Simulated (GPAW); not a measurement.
# Cost against accuracy in the optics of MoS2

Settings are changed, step by step, from a base run on MoS2. The cell comes from an older database entry, whose edges can differ from later determinations, mostly by under a per cent.

Calculated with GPAW 26.7.0; DFT, PBE, plane-wave PAW (GPAW data sets), scalar-relativistic, RPA, optical limit.

Most raw output is cut from this account.

The database entry behind the starting cell differs from later determinations by our own check (about 0.3 % long), so it need not match the best structure at ambient conditions.

### 1. The starting structure

Symmetry: P6_3/mmc, No. 194, hexagonal system. The conventional cell has a = 3.169 Å, b = 3.169 Å, c = 12.324 Å, α = 90.00°, β = 90.00°, γ = 120.00°. Nearest to Mo lie 6 S at 2.41 Å. Nearest to S lie 3 Mo at 2.41 Å. Farther neighbours and most contacts between anions are not listed.

Structure file:

```xyz
6
Lattice="3.1690 0.0000 0.0000 -1.5845 2.7444 0.0000 0.0000 0.0000 12.3240" Properties=species:S:1:pos:R:3 pbc="T T T"
Mo    1.5845    0.9148    9.2430
Mo    0.0000    1.8296    3.0810
S     1.5845    0.9148    4.6461
S     0.0000    1.8296   10.8081
S     1.5845    0.9148    1.5159
S     0.0000    1.8296    7.6779
```

### 2. Spectrum

With the density converged, the vertical transitions are summed over the zone.

File df.py:

```python
from gpaw.response.df import DielectricFunction

df = DielectricFunction('full.gpw', frequencies={'type': 'nonlinear', 'domega0': 0.03, 'omega2': 8},
                        ecut=50,
                        eta=0.15,
                        nbands=74,
                        eshift=0.4,
                        txt='df.txt')
for direction in ['x', 'z']:
    df.get_dielectric_function(xc='RPA', direction=direction, filename=f'df_{direction}.csv')
```

Launch:

```
$ OMP_NUM_THREADS=1 python df.py
```

Run time: 96 s. Hardware: 1 thread of Arm Neoverse N1, shared host; peak memory 0.42 GiB.

Numbers from this step:

```
electronic dielectric constant ε∞, mean over x, y and z (by symmetry where fewer were run) : 10.19
main peak of Im epsilon, first axis                                                        : 3.338 eV
```

The Im ε has structure finer than the step of the table below, so its rows give means over 0.5 eV, whole bins alone (the curve runs from 0 to 14.0 eV). Peaks (eV: height): E ∥ x 3.34: 21.7; E ∥ z 3.14: 4.51, 8.03: 4.30, 10.03: 7.21.

Values under the direct gap are tails of Lorentzian lines. The Im ε by photon energy; means over each step:

```
photon energy (eV)  E ∥ x   E ∥ z
               0.5  0.128  0.0265
               1.0  0.307  0.0605
               1.5  0.691   0.118
               2.0   2.56   0.260
               2.5   7.70    1.17
               3.0   17.3    4.22
               3.5   19.7    3.57
               4.0   13.9    2.87
               4.5   14.1    2.90
               5.0   11.8    2.46
               5.5   9.71    2.37
               6.0   8.41    2.48
               6.5   6.36    2.74
               7.0   5.34    2.67
               7.5   4.39    3.27
               8.0   3.56    4.02
               8.5   2.42    3.37
               9.0   2.06    3.12
               9.5   2.69    4.67
              10.0   3.24    6.92
              10.5   3.85    6.93
              11.0   3.96    6.11
              11.5   3.90    5.66
              12.0   3.15    5.48
              12.5   2.76    4.30
              13.0   2.35    3.53
              13.5   2.29    2.73
```

### 3. Scissors of 0.8 eV

A scissors shift moves all empty bands up rigidly, as a cheap stand-in for the quasiparticle correction.

df.py: that of step 2 with these lines changed.

```diff
@@ -6,3 +6,3 @@
                         nbands=74,
-                        eshift=0.4,
+                        eshift=0.8,
                         txt='df.txt')
```

Launch:

```
$ OMP_NUM_THREADS=1 python df.py
```

It took 96 s on 1 thread; peak memory 0.42 GiB.

Numbers from this step:

```
electronic dielectric constant ε∞, mean over x, y and z (by symmetry where fewer were run) : 9.438
main peak of Im epsilon, first axis                                                        : 3.737 eV
```

The runs together, line E ∥ x. The Im ε, E ∥ x by photon energy; read off at these points:

```
photon energy (eV)  base run  scissors of 0.8 eV
              0.00         0                   0
              0.50     0.126              0.0886
              1.00     0.300               0.200
              1.50     0.654               0.382
              2.00      2.56               0.815
              2.50      7.89                3.42
              3.00      17.1                9.60
              3.34      21.7                16.2
              3.50      20.5                19.5
              3.72      16.1                21.8
              4.00      13.7                18.7
              4.50      14.7                13.6
              5.00      11.6                14.2
              5.50      9.25                11.3
              6.00      8.52                9.53
              6.50      6.36                7.88
              7.00      5.41                6.09
              7.50      4.54                5.10
              8.00      3.62                4.36
              8.50      2.29                3.49
              9.00      2.01                2.14
              9.50      2.65                2.11
             10.00      3.18                2.96
             10.50      3.87                3.49
             11.00      4.06                3.85
             11.50      3.92                3.97
             12.00      3.01                3.99
             12.50      2.84                2.83
             13.00      2.29                2.73
             13.50      2.34                2.31
```

ε∞ goes from 10.2 to 9.44 and the main peak goes from 3.34 to 3.74 eV, at about the same cost.

### 4. Scissors of 1.2 eV

The gap is opened by hand; the transitions move up and the static response falls.

df.py: that of step 3 with these lines changed.

```diff
@@ -6,3 +6,3 @@
                         nbands=74,
-                        eshift=0.8,
+                        eshift=1.2,
                         txt='df.txt')
```

Launch:

```
$ OMP_NUM_THREADS=1 python df.py
```

Wall time 96 s (1 thread); peak memory 0.42 GiB.

This step gave:

* electronic dielectric constant ε∞, mean over x, y and z (by symmetry where fewer were run): 8.817
* main peak of Im epsilon, first axis: 4.138 eV

The runs together, line E ∥ x. Table of Im ε, E ∥ x by photon energy; read off at these points:

```
photon energy (eV)  base run  scissors of 1.2 eV
              0.00         0                   0
              0.50     0.126              0.0650
              1.00     0.300               0.143
              1.50     0.654               0.255
              2.00      2.56               0.457
              2.50      7.89                1.02
              3.00      17.1                3.85
              3.34      21.7                8.72
              3.50      20.5                11.0
              4.00      13.7                21.4
              4.16      13.5                21.9
              4.50      14.7                16.6
              5.00      11.6                13.5
              5.50      9.25                13.6
              6.00      8.52                11.1
              6.50      6.36                9.64
              7.00      5.41                7.29
              7.50      4.54                5.82
              8.00      3.62                4.89
              8.50      2.29                3.99
              9.00      2.01                3.29
              9.50      2.65                2.05
             10.00      3.18                2.25
             10.50      3.87                3.03
             11.00      4.06                3.74
             11.50      3.92                3.88
             12.00      3.01                3.88
             12.50      2.84                3.96
             13.00      2.29                2.82
             13.50      2.34                2.58
```

ε∞ goes from 10.2 to 8.82 and the main peak goes from 3.34 to 4.14 eV, at about the same cost.

### 5. Scissors of 1.6 eV

df.py: that of step 4 with these lines changed.

```diff
@@ -6,3 +6,3 @@
                         nbands=74,
-                        eshift=1.2,
+                        eshift=1.6,
                         txt='df.txt')
```

Launch:

```
$ OMP_NUM_THREADS=1 python df.py
```

The job ended after 96 s (1 thread; peak memory 0.42 GiB).

Numbers from this step:

* electronic dielectric constant ε∞, mean over x, y and z (by symmetry where fewer were run): 8.294
* main peak of Im epsilon, first axis: 4.538 eV

The runs together, line E ∥ x. Im ε, E ∥ x against photon energy; read off at these points:

```
photon energy (eV)  base run  scissors of 1.6 eV
              0.00         0                   0
              0.50     0.126              0.0495
              1.00     0.300               0.107
              1.50     0.654               0.183
              2.00      2.56               0.302
              2.50      7.89               0.535
              3.00      17.1                1.32
              3.34      21.7                3.66
              3.50      20.5                4.34
              4.00      13.7                13.3
              4.50      14.7                21.9
              5.00      11.6                14.8
              5.50      9.25                13.7
              6.00      8.52                13.0
              6.50      6.36                10.6
              7.00      5.41                9.41
              7.50      4.54                6.95
              8.00      3.62                5.73
              8.50      2.29                4.62
              9.00      2.01                3.77
              9.50      2.65                3.02
             10.00      3.18                1.98
             10.50      3.87                2.37
             11.00      4.06                2.90
             11.50      3.92                3.83
             12.00      3.01                3.94
             12.50      2.84                3.83
             13.00      2.29                3.75
             13.50      2.34                2.86
```

ε∞ goes from 10.2 to 8.29 and the main peak goes from 3.34 to 4.54 eV, at about the same cost.

### 6. Scissors of 2 eV

df.py: that of step 5 with these lines changed.

```diff
@@ -6,3 +6,3 @@
                         nbands=74,
-                        eshift=1.6,
+                        eshift=2.0,
                         txt='df.txt')
```

Launch:

```
$ OMP_NUM_THREADS=1 python df.py
```

Elapsed: 96 s, on 1 thread; peak memory 0.42 GiB.

Numbers from this step:

- electronic dielectric constant ε∞, mean over x, y and z (by symmetry where fewer were run): 7.845
- main peak of Im epsilon, first axis: 4.935 eV

The runs together, line E ∥ x. Table of Im ε, E ∥ x by photon energy; read off at these points:

```
photon energy (eV)  base run  scissors of 2 eV
              0.00         0                 0
              0.50     0.126            0.0387
              1.00     0.300            0.0821
              1.50     0.654             0.137
              2.00      2.56             0.216
              2.50      7.89             0.347
              3.00      17.1             0.623
              3.34      21.7              1.14
              3.50      20.5              1.81
              4.00      13.7              5.79
              4.50      14.7              15.6
              4.93      11.9              22.0
              5.00      11.6              21.8
              5.50      9.25              14.0
              6.00      8.52              14.5
              6.50      6.36              12.2
              7.00      5.41              9.71
              7.50      4.54              9.08
              8.00      3.62              6.66
              8.50      2.29              5.66
              9.00      2.01              4.53
              9.50      2.65              3.69
             10.00      3.18              2.62
             10.50      3.87              1.96
             11.00      4.06              2.47
             11.50      3.92              2.93
             12.00      3.01              3.85
             12.50      2.84              4.01
             13.00      2.29              3.84
             13.50      2.34              3.36
```

ε∞ goes from 10.2 to 7.84 and the main peak goes from 3.34 to 4.94 eV, at about the same cost.

### 7. The ladder

Times are for 1 thread of Arm Neoverse N1, shared host. The series side by side:

```
no.                 run  electronic dielectric constant ε∞, mean over x, y and z (by symmetry where fewer were run)  main peak of Im epsilon, first axis (eV)  time  memory (GiB)
  1            scissors                                                                                       10.19                                     3.338  96 s          0.42
  2  scissors of 0.8 eV                                                                                       9.438                                     3.737  96 s          0.42
  3  scissors of 1.2 eV                                                                                       8.817                                     4.138  96 s          0.42
  4  scissors of 1.6 eV                                                                                       8.294                                     4.538  96 s          0.42
  5    scissors of 2 eV                                                                                       7.845                                     4.935  96 s          0.42
```

### 8. What came out

| Quantity | Value |
| --- | --- |
| electronic dielectric constant ε∞, mean over x, y and z (by symmetry where fewer were run) (RPA) | 10.2 |
| main peak of Im epsilon, first axis | 3.34 eV |

ε∞ moves most in “scissors of 2 eV” (-23 %), “scissors of 1.6 eV” (-19 %) and “scissors of 1.2 eV” (-13 %). Local fields change the static value along x from 13.22 to 12.49 (-6 %). Across the runs of step 7 the electronic dielectric constant ε∞, mean over x, y and z (by symmetry where fewer were run) runs from 7.84 (scissors of 2 eV) to 10.2 (scissors). Excitons and phonon-assisted transitions are missing. The sum runs over mesh points, so small or evenly spaced maxima can still be ripples of the mesh. In this version of GPAW the matrix elements of the optical limit are incomplete, which can lower ε − 1 by up to a tenth where first-row anions or d states rule, and shift it by more in d metals.

[Machine, clock and banner lines and Python warnings are left out of the logs.]

[Logs are printed without paths, hosts, clocks, repeated set-up lines and the standing remarks that a program may print on its own settings, such as how far it seeks lower states.]

[Hosts, paths, dates, database ids (printed as entryN), source tags and the programs' standing remarks are cut or masked in the printed files.]
